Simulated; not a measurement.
# Hf_Mg in MgF2 (P4_2/mnm), charge +2, part 2 of 2

Aim: the structure, spin and electronic states of Hf_Mg in MgF2 (P4_2/mnm) with charge +2. The model is a cell of 72 host atoms with 1 Mg taken out and 1 Hf put in.

Plane-wave PAW DFT, PBEsol; relaxation and single points of a defect supercell at fixed charge in a uniform background.

So far: Set-up; Relaxation, PBEsol.

## (3) Single point on the relaxed structure

Level of this step: plane-wave PAW DFT, PBEsol; single point of a charged defect supercell on the structure relaxed with PBEsol; PAW set soft_1.

Defect states can disperse in a cell of this size, so the energy is taken again at a 2×2×2 shifted mesh, on the relaxed structure. This run also reports how far each state near the gap is spread.

The sampling is now a 2×2×2 shifted mesh.

qp2.point/input.yaml

```yaml
crystal:
  checkpoint: "../qp2.relax.run"
  host: checkpoint
total_charge: 2
basis:
  ecutwfc: 420
  xc_grid: 2
hamiltonian:
  xc: pbesol
  pseudopotentials: { kind: paw, paw: { folder: soft_1 }, xc_functional: pbe }
kpoints:
  mp_grid: { grid: [2, 2, 2], shift: [0.5, 0.5, 0.5] }
scf:
  occupations: { method: fermi_dirac, width: 0.01 }
  max_iter: 80
output:
  forces: true
  eigenvalues: true
  charged_corrections:
    epsilon: [2.03, 2.03, 2.06]
    static_epsilon: [5.73, 5.73, 4.84]
    defect_position: [0.5, 0.5, 0.666667]
  eigenstates: { localisation: true }
  populations: true
checkpoint:
  read: "../qp2.relax.run"
  write: "../qp2.point.run"
  compress: false
  write_wavefunctions: false
  write_every: 100000
```

Launch:

```sh
> dft run input.yaml --threads 4 --pin off --max-ram 15073MiB --backend cpu --events-out ev --progress --plain --runs-dir out
```

Numbers of over 12 decimals in the logs are rounded to 6 here.

Log:

```text
[...]
Warning: at least one further symmetry operation maps every atom of the structure, as the run holds it, onto an atom to within 2.61e-5 (fractional), and is not used: no operation is sought that the atoms, as the run holds them, miss by more than 2.00e-5, [...]
crystal.checkpoint: the structure is that of <dir>, a `relax` run, at its step 5: its result, under pbesol at a charge of 2 e; 72 atoms read, 0 with a starting moment; crystal.structure_sha256 for this input is
[...]
Crystal: 72 atoms, lattice volume = 791.292 Å³
Basis set: ecut = 420 eV, 15483 PW (Γ), exchange–correlation on 128×128×128 points (8 copies of the dense FFT grid, shifted against one another)
Bands: 367, of which v1, the nominal top of the filled ones, is band 295 counted from 1 (294 counted from 0)
Symmetry: 1 space group operations
[...]
k-points: 4 of 8 (time reversal used)
[...]
Stability of the state it starts from, as read at its close in the unpolarized treatment: not read negative (Ritz values of 1 − χ₀K, real part plus size of imaginary part, from 1.1 to 1.9, by its mixing steps under no symmetry)
[...]
iter 1 solved again at ethr=2.38e-8 eV; its pass at ethr=3.10e-3 eV (dr2=1.40e-4 eV) is discarded
[...]
SCF iter   3: F=-98130.439161 eV  HF=-98130.439161 eV  |F-HF|=2.23e-9  |Δ(HF+E_count)|=   5.05e-7  Δρ=3.06e-6  dr2=2.79e-8  ethr=1.69e-11  ⟨swp⟩=6.5  Hψ=5103  notcnv=0
SCF 1 converged in 3 iterations: F = -98130.439161 eV  dr2 = 2.79e-8
[...]
SCF converged after 3 iterations
Free energy (F): -98130.439161 eV
[...]
Internal energy: -98130.439161 eV  (E = F + TS)
E sigma→0 (E₀):  -98130.439161 eV
Fermi energy:    5.413519 eV
[...]
--- Forces (eV/Å), atoms counted from 1 ---
  atom   1  Mg     0.00045698     0.00059919    -0.00009087
  atom   2  Mg    -0.00015364    -0.00021242     0.00012867
  [... 12 atoms left out ...]
  atom  15  F      0.00175962     0.00178997     0.00016273
  [... 12 atoms left out ...]
  atom  28  F     -0.00014906    -0.00007989     0.00029184
  [... 5 atoms left out ...]
  atom  34  F     -0.00003319     0.00016469    -0.00034873
  [... 13 atoms left out ...]
  atom  48  F     -0.00014821     0.00017509     0.00099642
  [... 2 atoms left out ...]
  atom  51  F      0.00023733    -0.00008450    -0.00023894
  [... 2 atoms left out ...]
  atom  54  F      0.00013234    -0.00021289    -0.00076743
  [... 1 atom left out ...]
  atom  56  Mg    -0.00005874     0.00005684    -0.00295717
  [... 5 atoms left out ...]
  atom  62  Mg     0.00023243     0.00004639     0.00272229
  [... 5 atoms left out ...]
  atom  68  Hf    -0.00042650     0.00026576     0.00004072
  [... 2 atoms left out ...]
  atom  71  F     -0.00142938    -0.00131544    -0.00025652
  [... 1 atom left out ...]
  max |Σ_I F_I| component: 3.36e-5 eV/Å
[...]
F Makov-Payne    = n/a  (the rows are of the electrons' constant alone; dft place-levels tells what screens the charge)
[...]
--- Band table (eV) ---
[...]
[... further k-points left out ...]
--- Löwdin populations: 72 sites ---
  site symbol       q [e]
     0     Mg      8.3401
     1     Mg      8.3387
  [... 12 atoms left out ...]
    14      F      7.5187
  [... 12 atoms left out ...]
    27      F      7.5222
  [... 5 atoms left out ...]
    33      F      7.5222
  [... 13 atoms left out ...]
    47      F      7.5222
  [... 2 atoms left out ...]
    50      F      7.7679
  [... 2 atoms left out ...]
    53      F      7.5222
  [... 1 atom left out ...]
    55     Mg      8.3329
  [... 5 atoms left out ...]
    61     Mg      8.3329
  [... 5 atoms left out ...]
    67     Hf     24.2556
  [... 2 atoms left out ...]
    70      F      7.5187
  [... 1 atom left out ...]
  spilling = 0.004065 (of n_electrons = 590.000000)
```

Wall time 76 s (4 threads of Arm Neoverse V1, shared host); peak memory 5 GiB; 5 min of CPU time.

Under PBEsol at a 2×2×2 shifted mesh the largest force component on this structure is 0.00 eV/Å.

States next to the filling edge at the first k-point, on the run's own zero (eigenstates.tsv). The participation number counts the atoms that a state is spread over, of 72; bands count from 0.

```csv
spin,band,energy (eV),occupation,participation,largest share on,share
both,289,2.345,2.00,13.2,F24,0.16
both,290,2.365,2.00,17.1,F40,0.14
both,291,2.402,2.00,30.9,F69,0.05
both,292,2.453,2.00,18.0,F4,0.09
both,293,2.495,2.00,16.9,F6,0.09
both,294,2.643,2.00,28.3,F40,0.06
both,295,8.181,0.00,2.4,Hf68,0.63
both,296,8.489,0.00,2.3,Hf68,0.64
both,297,8.559,0.00,2.5,Hf68,0.62
both,298,10.017,0.00,61.6,F28,0.03
both,299,11.169,0.00,50.6,F15,0.05
```

Under PBEsol at the first k-point of a 2×2×2 shifted mesh, the highest filled state is spread over 28 of 72 atoms, and the lowest empty one, 5.54 eV above it, is spread over 2 of 72 atoms.

Valence electrons by atom (Löwdin), nearest atoms first, with the excess over far atoms of the same element, which can also hold differences between inequivalent host sites (the log counts sites from 0):

```csv
atom,distance from the centre (Å),electrons,excess
Hf68,0.00,24.256,-
F71,1.99,7.519,-0.254
F15,2.00,7.519,-0.254
F28,2.00,7.522,-0.251
F48,2.00,7.522,-0.251
F34,2.00,7.522,-0.251
F54,2.00,7.522,-0.251
Mg62,3.17,8.333,-0.007
```

From the caveats of place-levels on the PBEsol run of this state at a 2×2×2 shifted mesh, each cut to its opening words:

- charge +2: it parts from the run at its places by a charge that spreads by about 2.3 Å along one vector (1.6 Å or more is wide), by its potential at epsilon [2.03, 2.03, [...]
- charge +2: its alignment with the host at atomic sites is doubtful: the mean over the far sites moves by +0.1183 eV from their farther parts to their nearer, more than [...]
- charge +2: its displacements don't fall off away from the defect: farther atoms stand 0.034 Å off the host's places

## (4) What came out

- charge: +2
- total moment: none, the run has no spin polarisation
- energy gained in the first finished relaxation of this state as set up: 1.88 eV, from the randomly displaced start
- largest displacement from the ideal sites: 0.14 Å
- neighbours of Hf68: F 1.99, F 1.99, F 2.00, F 2.00, F 2.00, F 2.00 Å
- move of Hf68 off its site: 0.00 Å
- highest filled state at the first k-point: spread over 28 of 72 atoms
- lowest empty state at the first k-point: 5.54 eV above it, spread over 2 of 72 atoms

In words: At charge +2 the cell relaxes by 1.88 eV from its start (a figure that depends in part on that start) in its first finished relaxation; after the last one (PBEsol) atoms stand up to 0.14 Å from the ideal sites; at the first k-point the highest filled state is spread over 28 of 72 atoms and the lowest empty one lies 5.54 eV above it. place-levels (PBEsol) holds charge +2 at 0 μB, and puts (+2/+1) at 4.69 eV above the valence top, with a gap of 6.89 eV. The energy fell by 1.876 eV from the randomly displaced start; against the sites as typed, Mg67 ends farthest off, by 0.14 Å, once the mean shift is taken out. Against a neutral run at the same places, place-levels reads the difference in charge as wide (2.29 Å where it is widest against the cell, wide from 1.61 Å); the carrier so read can be that of either run. What this leaves open: PBEsol makes the gap too small and tends to spread out bound carriers; spin–orbit coupling, which can matter with heavy atoms, is left out.

[Logs are printed without paths, hosts, clocks, repeated set-up lines and the standing remarks that a program may print on its own settings, such as how far it seeks lower states.]

[Hosts, paths, dates, database ids (printed as entryN), source tags and the programs' standing remarks are cut or masked in the printed files.]

[A defect's name tells the site on which it was built; relaxed atoms can leave that site.]

[For some hosts the program warned that the k-mesh of the response run may be too coarse for force constants and the static dielectric constant; such warnings are not shown here.]
